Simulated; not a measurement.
# Charge state +1 of Sr_Al in AlN (P6_3mc)

How does the lattice of AlN (P6_3mc) respond to Sr_Al at charge +1, and which states lie at the filling edge? The model is a cell of 72 host atoms with 1 Al taken out and 1 Sr put in.

Main program and level: unnamed code; plane-wave PAW DFT, r2SCAN; relaxation and single points of a defect supercell at fixed charge in a uniform background.

### Step 1. The starting structure

The cell holds 72 atoms: 35 Al, 36 N and 1 Sr. Cell: a = 9.320 Å, b = 9.320 Å, c = 9.956 Å, α = 90.0°, β = 90.0°, γ = 120.0°. It derives from AlN (space group P6_3mc). Nearest the centre at fractional (0.444, 0.556, 0.500): Sr34 at 0.00 Å, N11 at 1.89 Å, N43 at 1.89 Å, N35 at 1.89 Å, N40 at 1.90 Å, Al9 at 3.07 Å, Al13 at 3.07 Å, Al41 at 3.07 Å. The cell carries charge +1.

Coordinates:

```xyz
72
Lattice="9.3196 0.0000 0.0000 -4.6598 8.0710 0.0000 0.0000 0.0000 9.9565" Properties=species:S:1:pos:R:3 pbc="T T T"
Al    1.5533    0.8968    2.4852
Al    0.0000    1.7936    4.9743
N     1.5533    0.8968    4.3848
N     0.0000    1.7936    1.8957
Al    1.5533    0.8968    7.4634
Al    0.0000    1.7936    9.9525
N     1.5533    0.8968    9.3631
N     0.0000    1.7936    6.8739
Al    0.0000    3.5871    2.4852
Al   -1.5533    4.4839    4.9743
N     0.0000    3.5871    4.3848
N    -1.5533    4.4839    1.8957
Al    0.0000    3.5871    7.4634
Al   -1.5533    4.4839    9.9525
N     0.0000    3.5871    9.3631
N    -1.5533    4.4839    6.8739
Al   -1.5533    6.2774    2.4852
Al   -3.1065    7.1742    4.9743
N    -1.5533    6.2774    4.3848
N    -3.1065    7.1742    1.8957
Al   -1.5533    6.2774    7.4634
Al   -3.1065    7.1742    9.9525
N    -1.5533    6.2774    9.3631
N    -3.1065    7.1742    6.8739
Al    4.6598    0.8968    2.4852
Al    3.1065    1.7936    4.9743
N     4.6598    0.8968    4.3848
N     3.1065    1.7936    1.8957
Al    4.6598    0.8968    7.4634
Al    3.1065    1.7936    9.9525
N     4.6598    0.8968    9.3631
N     3.1065    1.7936    6.8739
Al    3.1065    3.5871    2.4852
Sr    1.5533    4.4839    4.9743
N     3.1065    3.5871    4.3848
N     1.5533    4.4839    1.8957
Al    3.1065    3.5871    7.4634
Al    1.5533    4.4839    9.9525
N     3.1065    3.5871    9.3631
N     1.5533    4.4839    6.8739
Al    1.5533    6.2774    2.4852
Al    0.0000    7.1742    4.9743
N     1.5533    6.2774    4.3848
N     0.0000    7.1742    1.8957
Al    1.5533    6.2774    7.4634
Al    0.0000    7.1742    9.9525
N     1.5533    6.2774    9.3631
N     0.0000    7.1742    6.8739
Al    7.7663    0.8968    2.4852
Al    6.2130    1.7936    4.9743
N     7.7663    0.8968    4.3848
N     6.2130    1.7936    1.8957
Al    7.7663    0.8968    7.4634
Al    6.2130    1.7936    9.9525
N     7.7663    0.8968    9.3631
N     6.2130    1.7936    6.8739
Al    6.2130    3.5871    2.4852
Al    4.6598    4.4839    4.9743
N     6.2130    3.5871    4.3848
N     4.6598    4.4839    1.8957
Al    6.2130    3.5871    7.4634
Al    4.6598    4.4839    9.9525
N     6.2130    3.5871    9.3631
N     4.6598    4.4839    6.8739
Al    4.6598    6.2774    2.4852
Al    3.1065    7.1742    4.9743
N     4.6598    6.2774    4.3848
N     3.1065    7.1742    1.8957
Al    4.6598    6.2774    7.4634
Al    3.1065    7.1742    9.9525
N     4.6598    6.2774    9.3631
N     3.1065    7.1742    6.8739
```

Known beforehand: the electronic dielectric constant, (4.49, 4.49, 4.72), and the static one, (8.15, 8.15, 9.65), computed on the host (DFPT, PBEsol, on the r2SCAN cell), and a cell off the functional's own equilibrium shifts the ionic part.

The cell's shortest repeat is 9.3 Å.

### Step 2. Relaxation, r2SCAN

Random displacements of about 0.05 Å break the site symmetry at the start, so that the relaxation can reach a distorted minimum if there is one. Forces are taken at one point at (¼, ¼, ¼). The cell holds 1 electron fewer than the neutral one, with a uniform background that keeps it neutral on the whole.

The input, qp1.relax/input.yaml:

```yaml
crystal:
  lattice:
    - [9.31956554, 9.0e-08, 0.0]
    - [-4.65978284, 8.07098046, 0.0]
    - [0.0, 0.0, 9.95647772]
  atoms:
    - { symbol: Al, position: [0.22222222, 0.11111111, 0.24960167] }
    - { symbol: Al, position: [0.11111111, 0.22222222, 0.49960167] }
    - { symbol: "N", position: [0.22222222, 0.11111111, 0.44039833] }
    - { symbol: "N", position: [0.11111111, 0.22222222, 0.19039833] }
    - { symbol: Al, position: [0.22222222, 0.11111111, 0.74960167] }
    - { symbol: Al, position: [0.11111111, 0.22222222, 0.99960167] }
    - { symbol: "N", position: [0.22222222, 0.11111111, 0.94039833] }
    - { symbol: "N", position: [0.11111111, 0.22222222, 0.69039833] }
    - { symbol: Al, position: [0.22222222, 0.44444444, 0.24960167] }
    - { symbol: Al, position: [0.11111111, 0.55555556, 0.49960167] }
    - { symbol: "N", position: [0.22222222, 0.44444444, 0.44039833] }
    - { symbol: "N", position: [0.11111111, 0.55555556, 0.19039833] }
    - { symbol: Al, position: [0.22222222, 0.44444444, 0.74960167] }
    - { symbol: Al, position: [0.11111111, 0.55555556, 0.99960167] }
    - { symbol: "N", position: [0.22222222, 0.44444444, 0.94039833] }
    - { symbol: "N", position: [0.11111111, 0.55555556, 0.69039833] }
    - { symbol: Al, position: [0.22222222, 0.77777778, 0.24960167] }
    - { symbol: Al, position: [0.11111111, 0.88888889, 0.49960167] }
    - { symbol: "N", position: [0.22222222, 0.77777778, 0.44039833] }
    - { symbol: "N", position: [0.11111111, 0.88888889, 0.19039833] }
    - { symbol: Al, position: [0.22222222, 0.77777778, 0.74960167] }
    - { symbol: Al, position: [0.11111111, 0.88888889, 0.99960167] }
    - { symbol: "N", position: [0.22222222, 0.77777778, 0.94039833] }
    - { symbol: "N", position: [0.11111111, 0.88888889, 0.69039833] }
    - { symbol: Al, position: [0.55555556, 0.11111111, 0.24960167] }
    - { symbol: Al, position: [0.44444444, 0.22222222, 0.49960167] }
    - { symbol: "N", position: [0.55555556, 0.11111111, 0.44039833] }
    - { symbol: "N", position: [0.44444444, 0.22222222, 0.19039833] }
    - { symbol: Al, position: [0.55555556, 0.11111111, 0.74960167] }
    - { symbol: Al, position: [0.44444444, 0.22222222, 0.99960167] }
    - { symbol: "N", position: [0.55555556, 0.11111111, 0.94039833] }
    - { symbol: "N", position: [0.44444444, 0.22222222, 0.69039833] }
    - { symbol: Al, position: [0.55555556, 0.44444444, 0.24960167] }
    - { symbol: Sr, position: [0.44444444, 0.55555556, 0.49960167] }
    - { symbol: "N", position: [0.55555556, 0.44444444, 0.44039833] }
    - { symbol: "N", position: [0.44444444, 0.55555556, 0.19039833] }
    - { symbol: Al, position: [0.55555556, 0.44444444, 0.74960167] }
    - { symbol: Al, position: [0.44444444, 0.55555556, 0.99960167] }
    - { symbol: "N", position: [0.55555556, 0.44444444, 0.94039833] }
    - { symbol: "N", position: [0.44444444, 0.55555556, 0.69039833] }
    - { symbol: Al, position: [0.55555556, 0.77777778, 0.24960167] }
    - { symbol: Al, position: [0.44444444, 0.88888889, 0.49960167] }
    - { symbol: "N", position: [0.55555556, 0.77777778, 0.44039833] }
    - { symbol: "N", position: [0.44444444, 0.88888889, 0.19039833] }
    - { symbol: Al, position: [0.55555556, 0.77777778, 0.74960167] }
    - { symbol: Al, position: [0.44444444, 0.88888889, 0.99960167] }
    - { symbol: "N", position: [0.55555556, 0.77777778, 0.94039833] }
    - { symbol: "N", position: [0.44444444, 0.88888889, 0.69039833] }
    - { symbol: Al, position: [0.88888889, 0.11111111, 0.24960167] }
    - { symbol: Al, position: [0.77777778, 0.22222222, 0.49960167] }
    - { symbol: "N", position: [0.88888889, 0.11111111, 0.44039833] }
    - { symbol: "N", position: [0.77777778, 0.22222222, 0.19039833] }
    - { symbol: Al, position: [0.88888889, 0.11111111, 0.74960167] }
    - { symbol: Al, position: [0.77777778, 0.22222222, 0.99960167] }
    - { symbol: "N", position: [0.88888889, 0.11111111, 0.94039833] }
    - { symbol: "N", position: [0.77777778, 0.22222222, 0.69039833] }
    - { symbol: Al, position: [0.88888889, 0.44444444, 0.24960167] }
    - { symbol: Al, position: [0.77777778, 0.55555556, 0.49960167] }
    - { symbol: "N", position: [0.88888889, 0.44444444, 0.44039833] }
    - { symbol: "N", position: [0.77777778, 0.55555556, 0.19039833] }
    - { symbol: Al, position: [0.88888889, 0.44444444, 0.74960167] }
    - { symbol: Al, position: [0.77777778, 0.55555556, 0.99960167] }
    - { symbol: "N", position: [0.88888889, 0.44444444, 0.94039833] }
    - { symbol: "N", position: [0.77777778, 0.55555556, 0.69039833] }
    - { symbol: Al, position: [0.88888889, 0.77777778, 0.24960167] }
    - { symbol: Al, position: [0.77777778, 0.88888889, 0.49960167] }
    - { symbol: "N", position: [0.88888889, 0.77777778, 0.44039833] }
    - { symbol: "N", position: [0.77777778, 0.88888889, 0.19039833] }
    - { symbol: Al, position: [0.88888889, 0.77777778, 0.74960167] }
    - { symbol: Al, position: [0.77777778, 0.88888889, 0.99960167] }
    - { symbol: "N", position: [0.88888889, 0.77777778, 0.94039833] }
    - { symbol: "N", position: [0.77777778, 0.88888889, 0.69039833] }
  host:
    repeats: [3, 3, 2]
    atoms:
      - { symbol: Al, position: [0.66666667, 0.33333333, 0.49920333] }
      - { symbol: Al, position: [0.33333333, 0.66666667, 0.99920333] }
      - { symbol: "N", position: [0.66666667, 0.33333333, 0.88079667] }
      - { symbol: "N", position: [0.33333333, 0.66666667, 0.38079667] }
total_charge: 1
basis:
  ecutwfc: 500
  xc_grid: 2
hamiltonian:
  xc: r2scan
  pseudopotentials: { kind: paw, paw: { folder: soft_1 } }
kpoints:
  mp_grid: { grid: [1, 1, 1], shift: [0.25, 0.25, 0.25] }
scf:
  occupations: { method: fixed }
  max_iter: 100
output:
  forces: true
  charged_corrections:
    epsilon: [4.49, 4.49, 4.72]
    static_epsilon: [8.15, 8.15, 9.65]
    defect_position: [0.444444, 0.555556, 0.499602]
relax:
  f_tol: 0.02
  max_steps: 80
  random_displacement: { amplitude: 0.05, seed: 181 }
checkpoint:
  write: "../qp1.relax.run"
  compress: false
  write_wavefunctions: true
  write_every: 100000
```

Launch:

```sh
dft run input.yaml --threads 4 --pin off --max-ram 7536MiB --backend cpu --events-out ev --progress --plain --runs-dir out
```

Numbers of over 12 decimals in the logs are rounded to 6 here.

Log:

```text
[... repeated set-up lines and file paths are left out, and long positions are rounded to six places ...]
Engine: dft, aarch64-unknown-linux-gnu
Pseudopotentials: kind: paw
Pseudopotential: Al, paw, valence charge 3, recommended cutoff 500 eV (meta_gga), soft_1/Al.paw
Pseudopotential: N, paw, valence charge 5, recommended cutoff 500 eV (meta_gga), soft_1/N.paw
Pseudopotential: Sr, paw, valence charge 10, recommended cutoff 500 eV (meta_gga), soft_1/Sr.paw
Functional definition: r2SCAN
  parameter k0 = 0.174
  parameter k1 = 0.065
  parameter a1 = 4.9479
  exchange = r2scan_x(k0 = k0, k1 = k1, a1 = a1)
  correlation = r2scan_c
Crystal: 72 atoms, lattice volume = 748.907 Å³
Basis set: ecut = 500 eV, 18913 PW (Γ), exchange–correlation on 144×144×150 points (8 copies of the dense FFT grid, shifted against one another)
Bands: 219, of which v1, the nominal top of the filled ones, is band 147 counted from 1 (146 counted from 0)
Symmetry: 1 space group operations
k-points: 1
Non-local potential: Al, projectors of the file, l = 0: 2, l = 1: 2, l = 2: 1
Non-local potential: N, projectors of the file, l = 0: 2, l = 1: 2, l = 2: 1
Non-local potential: Sr, projectors of the file, l = 0: 3, l = 1: 2, l = 2: 2
PAW form: soft (Blöchl's): semilocal exchange-correlation on the pseudo side does not see the compensation charge
PAW frozen core: Al, regenerated for the run's functional (the file was generated under x = pbe(κ = 0.804, μ = 0.219515), c = pbe(β = 0.066725))
PAW frozen core: N, regenerated for the run's functional (the file was generated under x = pbe(κ = 0.804, μ = 0.219515), c = pbe(β = 0.066725))
PAW frozen core: Sr, regenerated for the run's functional (the file was generated under x = pbe(κ = 0.804, μ = 0.219515), c = pbe(β = 0.066725))
PAW one-centre angular grid: Al, 302 points (default); XC on 160 Gauss nodes
PAW one-centre angular grid: N, 302 points (default); XC on 160 Gauss nodes
PAW one-centre angular grid: Sr, 302 points (default); XC on 160 Gauss nodes
Initial density: superposition of atomic densities (chi_scale 0.1, normalization cell, long waves kept (reshape's long-wave potential 0.28 eV rms))
Initial wavefunctions: pseudopotential atomic-orbital guess
Functional: x = r2scan, c = r2scan; τ floored in thin density (d = 2e-4 eV/Å³)
SCF iter   1: F=—  HF=-36479.769414 eV  |F-HF|=—  |Δ(HF+E_count)|=         —  Δρ=1.39e-1  dr2=2.03e2  dr2_τ=2.06e1  ethr=3.10e-3  ⟨swp⟩=5.0  Hψ=856  notcnv=0  defer=70
preconditioner: auto → Resta (q_TF=auto, 2.335 Å⁻¹)  ε∞=3.3  [insulator: Δε(μ)=0.018 eV  Ē_g=15.344 eV  n_scr=156 (ndim 8)  ℏωp=23.2 eV  f_vac=0.000  ε∞_Penn≈3.3]
SCF iter   2: F=—  HF=-36430.392726 eV  |F-HF|=—  |Δ(HF+E_count)|=    4.94e1  Δρ=5.21e-2  dr2=1.70e1  dr2_τ=4.53e0  ethr=3.10e-3  ⟨swp⟩=5.0  Hψ=391  notcnv=0  defer=69
SCF iter   3: F=—  HF=-36434.161978 eV  |F-HF|=—  |Δ(HF+E_count)|=    3.77e0  Δρ=4.12e-2  dr2=1.45e1  dr2_τ=1.07e0  ethr=3.10e-3  ⟨swp⟩=3.0  Hψ=380  notcnv=0  defer=69
SCF iter   4: F=—  HF=-36435.087562 eV  |F-HF|=—  |Δ(HF+E_count)|=   9.26e-1  Δρ=2.97e-2  dr2=7.84e0  dr2_τ=8.91e-1  ethr=3.10e-3  ⟨swp⟩=5.0  Hψ=311  notcnv=0  defer=68
SCF iter   5: F=—  HF=-36434.312918 eV  |F-HF|=—  |Δ(HF+E_count)|=   7.75e-1  Δρ=2.20e-2  dr2=5.01e0  dr2_τ=1.32e-1  ethr=2.67e-3  ⟨swp⟩=2.0  Hψ=230  notcnv=0  defer=69
SCF iter   6: F=—  HF=-36434.148110 eV  |F-HF|=—  |Δ(HF+E_count)|=   1.65e-1  Δρ=2.21e-2  dr2=5.24e0  dr2_τ=2.55e-1  ethr=1.70e-3  ⟨swp⟩=3.0  Hψ=160  notcnv=0  defer=70
SCF iter   7: F=—  HF=-36433.695006 eV  |F-HF|=—  |Δ(HF+E_count)|=   4.53e-1  Δρ=1.36e-2  dr2=1.85e0  dr2_τ=6.68e-2  ethr=1.70e-3  ⟨swp⟩=2.0  Hψ=154  notcnv=0  defer=70
SCF iter   8: F=—  HF=-36433.588906 eV  |F-HF|=—  |Δ(HF+E_count)|=   1.06e-1  Δρ=1.06e-2  dr2=1.13e0  dr2_τ=3.50e-2  ethr=6.30e-4  ⟨swp⟩=3.0  Hψ=232  notcnv=0  defer=70
SCF iter   9: F=—  HF=-36434.035904 eV  |F-HF|=—  |Δ(HF+E_count)|=   4.47e-1  Δρ=2.84e-2  dr2=8.44e0  dr2_τ=3.54e-1  ethr=3.85e-4  ⟨swp⟩=5.0  Hψ=302  notcnv=0  defer=70  recentre
SCF iter  10: F=—  HF=-36433.597444 eV  |F-HF|=—  |Δ(HF+E_count)|=   4.38e-1  Δρ=1.31e-2  dr2=1.55e0  dr2_τ=6.84e-2  ethr=3.85e-4  ⟨swp⟩=3.0  Hψ=231  notcnv=0  defer=70
SCF iter  11: F=—  HF=-36433.511095 eV  |F-HF|=—  |Δ(HF+E_count)|=   8.63e-2  Δρ=4.88e-3  dr2=2.10e-1  dr2_τ=6.65e-3  ethr=3.85e-4  ⟨swp⟩=2.0  Hψ=152  notcnv=0  defer=70
SCF iter  12: F=—  HF=-36433.503623 eV  |F-HF|=—  |Δ(HF+E_count)|=   7.47e-3  Δρ=3.16e-3  dr2=4.37e-2  dr2_τ=2.55e-3  ethr=7.16e-5  ⟨swp⟩=2.0  Hψ=153  notcnv=0  defer=70
SCF iter  13: F=—  HF=-36433.515285 eV  |F-HF|=—  |Δ(HF+E_count)|=   1.17e-2  Δρ=6.65e-3  dr2=3.73e-1  dr2_τ=1.85e-2  ethr=1.49e-5  ⟨swp⟩=4.0  Hψ=303  notcnv=0  defer=70  recentre
SCF iter  14: F=—  HF=-36433.502231 eV  |F-HF|=—  |Δ(HF+E_count)|=   1.31e-2  Δρ=1.78e-3  dr2=1.67e-2  dr2_τ=5.01e-4  ethr=1.49e-5  ⟨swp⟩=4.0  Hψ=302  notcnv=0  defer=70
SCF iter  15: F=—  HF=-36433.501552 eV  |F-HF|=—  |Δ(HF+E_count)|=   6.79e-4  Δρ=2.13e-3  dr2=3.47e-2  dr2_τ=1.74e-3  ethr=5.67e-6  ⟨swp⟩=2.0  Hψ=299  notcnv=0  defer=70
SCF iter  16: F=—  HF=-36433.506412 eV  |F-HF|=—  |Δ(HF+E_count)|=   4.86e-3  Δρ=6.87e-3  dr2=3.57e-1  dr2_τ=2.03e-2  ethr=5.67e-6  ⟨swp⟩=3.0  Hψ=302  notcnv=0  defer=70  recentre
[...]
relax step   5: F+E_penalty+E_count = -36442.11214398 eV  Δ(F+E_penalty+E_count) = -8.714e-3 eV  max|allowed force component| = 3.539e-1 eV/Å  Δτ_max = 0.1162 Å  (17 SCF iters, dr2 threshold 1.59e-5 eV, accepted)
relax step   6: F+E_penalty+E_count = -36442.04511932 eV  Δ(F+E_penalty+E_count) = +6.702e-2 eV  max|allowed force component| = 1.209e0 eV/Å  Δτ_max = 0.1993 Å  (11 SCF iters, dr2 threshold 1.12e-5 eV, rejected (line search))
relax step   7: F+E_penalty+E_count = -36442.14294484 eV  Δ(F+E_penalty+E_count) = -3.080e-2 eV  max|allowed force component| = 3.353e-1 eV/Å  Δτ_max = 0.0810 Å  (12 SCF iters, accepted)
relax step   8: F+E_penalty+E_count = -36442.17301086 eV  Δ(F+E_penalty+E_count) = -3.007e-2 eV  max|allowed force component| = 6.496e-2 eV/Å  Δτ_max = 0.0333 Å  (13 SCF iters, dr2 threshold 7.97e-5 eV, accepted)
[...]
relax step   9: F+E_penalty+E_count = -36442.17433285 eV  Δ(F+E_penalty+E_count) = -1.322e-3 eV  max|allowed force component| = 1.332e-2 eV/Å  Δτ_max = 0.0062 Å  (10 SCF iters, accepted)
NSCF: frozen V_eff on 1 k-points
the band table was solved once a step of the walk had ended and its energy, with any forces and stress, was formed, with the checks that follow a solve (1201 applications of the Hamiltonian). They found nothing against the state; [...]
iter 1 solved again at ethr=1.66e-11 eV; its pass at ethr=3.10e-3 eV (dr2=4.87e-8 eV) is discarded
SCF iter   1: F=—  HF=-36442.174333 eV  |F-HF|=—  |Δ(HF+E_count)|=         —  Δρ=2.16e-6  dr2=5.05e-8  dr2_τ=2.47e-9  ethr=1.66e-11  ⟨swp⟩=1.0  Hψ=608  notcnv=0
SCF iter   2: F=—  HF=-36442.174333 eV  |F-HF|=—  |Δ(HF+E_count)|=   3.14e-8  Δρ=7.65e-6  dr2=8.32e-7  dr2_τ=3.56e-8  ethr=1.66e-11  ⟨swp⟩=4.0  Hψ=518  notcnv=0  recentre
SCF iter   3: F=-36442.174333 eV  HF=-36442.174333 eV  |F-HF|=3.97e-9  |Δ(HF+E_count)|=   3.20e-8  Δρ=1.01e-6  dr2=7.97e-9  dr2_τ=4.26e-10  ethr=1.66e-11  ⟨swp⟩=2.0  Hψ=636  notcnv=0
SCF 10 converged in 3 iterations: F = -36442.174333 eV  dr2 = 7.97e-9
NSCF: frozen V_eff on 1 k-points
the band table was solved once a step of the walk had ended and its energy, with any forces and stress, was formed, with the checks that follow a solve (800 applications of the Hamiltonian). They found nothing against the state; [...]
SCF converged after 3 iterations
Free energy (F): -36442.174333 eV
Harris-Foulkes:  -36442.174333 eV  (|F-HF|=3.97e-9)
Internal energy: -36442.174333 eV  (E = F + TS)
E sigma→0 (E₀):  -36442.174333 eV
Fermi energy:    7.418100 eV
--- Per-component energies (eV) ---
  E_band       = 375.510505
  E_kinetic    = 5894.369957
  E_local      = -8127.449318  (includes V_loc(G=0)·N_el)
  E_nonlocal   = 1798.968370
  E_hartree    = 2940.014404
  E_xc         = -3592.378398
  E_vxc        = -4377.159157  (∫ρ·V_xc dr)
  E_paw        = -24017.311268  (= ΣΔE_a)
  E_vpaw       = -926.986135  (= ΣTr[D̂ρ^β])
  E_aug_tail   = 0.000316  (compensation charges beyond the density's cutoff)
  E_vtau       = 233.737462  (kinetic-family band-sum trace: ∫τ·v_τ [+ j·A + Jᵃ·Aᵃ] dr)
  E_ewald      = -11335.074243
  E_core_change = -3.314153  (= ΣΔE_core)
  E_smearing   = -0.000000  (= −TS)
  E_closure    = 0.000000  (closes the sum)
  E_deformation_potential = 17.629456  (in the stress; not in F)
  Σ components = -36442.174333   (vs F -36442.174333, Δ=0.00e0)
--- Forces (eV/Å), atoms counted from 1 ---
  atom   1  Al    -0.00089270     0.00087619     0.00061234
  atom   2  Al     0.00163260    -0.00164185     0.00352120
  [... 6 atoms left out ...]
  atom   9  Al     0.00728947     0.00010989    -0.00078548
  [... 1 atom left out ...]
  atom  11  N      0.00061776     0.00326669    -0.00175019
  [... 1 atom left out ...]
  atom  13  Al    -0.00262845     0.00580879     0.00400008
  [... 20 atoms left out ...]
  atom  34  Sr     0.00402739     0.00551560    -0.00952758
  atom  35  N     -0.00953534     0.00173731     0.00338844
  [... 1 atom left out ...]
  atom  37  Al     0.00458344    -0.00154019     0.00024328
  [... 2 atoms left out ...]
  atom  40  N      0.00236924     0.00119345    -0.00265769
  atom  41  Al     0.00467687    -0.00714895     0.00498341
  [... 1 atom left out ...]
  atom  43  N     -0.00068365     0.00031533    -0.00222690
  [... 1 atom left out ...]
  atom  45  Al    -0.00378786    -0.00093417     0.00112303
  [... 27 atoms left out ...]
  max |Σ_I F_I| component: 3.15e-2 eV/Å
--- Charged-cell corrections in eV (Makov–Payne, q = +1.000 e, ε = [8.150, 8.150, 9.650]) ---
  F (periodic)     = -36442.174333  (uncorrected; the corrections below are reported, never added to it)
  E_corr1          = +0.262777  (monopole, q²α_M/2ε̄L, of the cell on which ε is isotropic)
  F Makov-Payne    = -36441.911555  (F + E_corr1; no measured alignment; for a localised charge, not one spread in a band: unchecked)
  no potential alignment in this run, which stands beside a crystal: run the host's input off dft write-host-input, and read the two finished runs by dft place-levels (neither reads a slab, a wire or a sheet, whose cell leaves a vacuum)
--- Band table (eV) ---
  k-point 0: bands = ["-26.1007", "-9.2196", "-8.9333", "-8.6145", [... 211 left out ...] "18.0805", "18.1507", "18.1961", "18.2673"]
--- Relaxed structure (9 steps of the walk, 8 accepted, 0 SCFs on fresh bases) ---
  F+E_penalty+E_count = -36442.17433285 eV   max|allowed force component| = 1.332e-2 eV/Å
  atoms:
    - { symbol: Al, position: [0.222121, 0.111785, 0.248632] }
    - { symbol: Al, position: [0.104353, 0.217597, 0.502211] }
    [... 6 atoms left out ...]
    - { symbol: Al, position: [0.213176, 0.440994, 0.240781] }
    [... 1 atom left out ...]
    - { symbol: N, position: [0.178057, 0.426198, 0.428380] }
    [... 1 atom left out ...]
    - { symbol: Al, position: [0.220434, 0.445247, 0.758426] }
    [... 20 atoms left out ...]
    - { symbol: Sr, position: [0.451152, 0.546156, 0.485423] }
    - { symbol: N, position: [0.586952, 0.414455, 0.425119] }
    [... 1 atom left out ...]
    - { symbol: Al, position: [0.556091, 0.444736, 0.759162] }
    [... 2 atoms left out ...]
    - { symbol: N, position: [0.443926, 0.556543, 0.720901] }
    - { symbol: Al, position: [0.558993, 0.786510, 0.241487] }
    [... 1 atom left out ...]
    - { symbol: N, position: [0.573359, 0.819651, 0.428884] }
    [... 1 atom left out ...]
    - { symbol: Al, position: [0.555425, 0.780068, 0.758205] }
    [... 27 atoms left out ...]
```

It took 3.4 min on 4 threads of Arm Neoverse V1, shared host; peak memory 1.6 GiB.

(Continued in part 2 of 2.)

[Logs are printed without paths, hosts, clocks, repeated set-up lines and the standing remarks that a program may print on its own settings, such as how far it seeks lower states.]

[Hosts, paths, dates, database ids (printed as entryN), source tags and the programs' standing remarks are cut or masked in the printed files.]

[A defect's name tells the site on which it was built; relaxed atoms can leave that site.]

[For some hosts the program warned that the k-mesh of the response run may be too coarse for force constants and the static dielectric constant; such warnings are not shown here.]
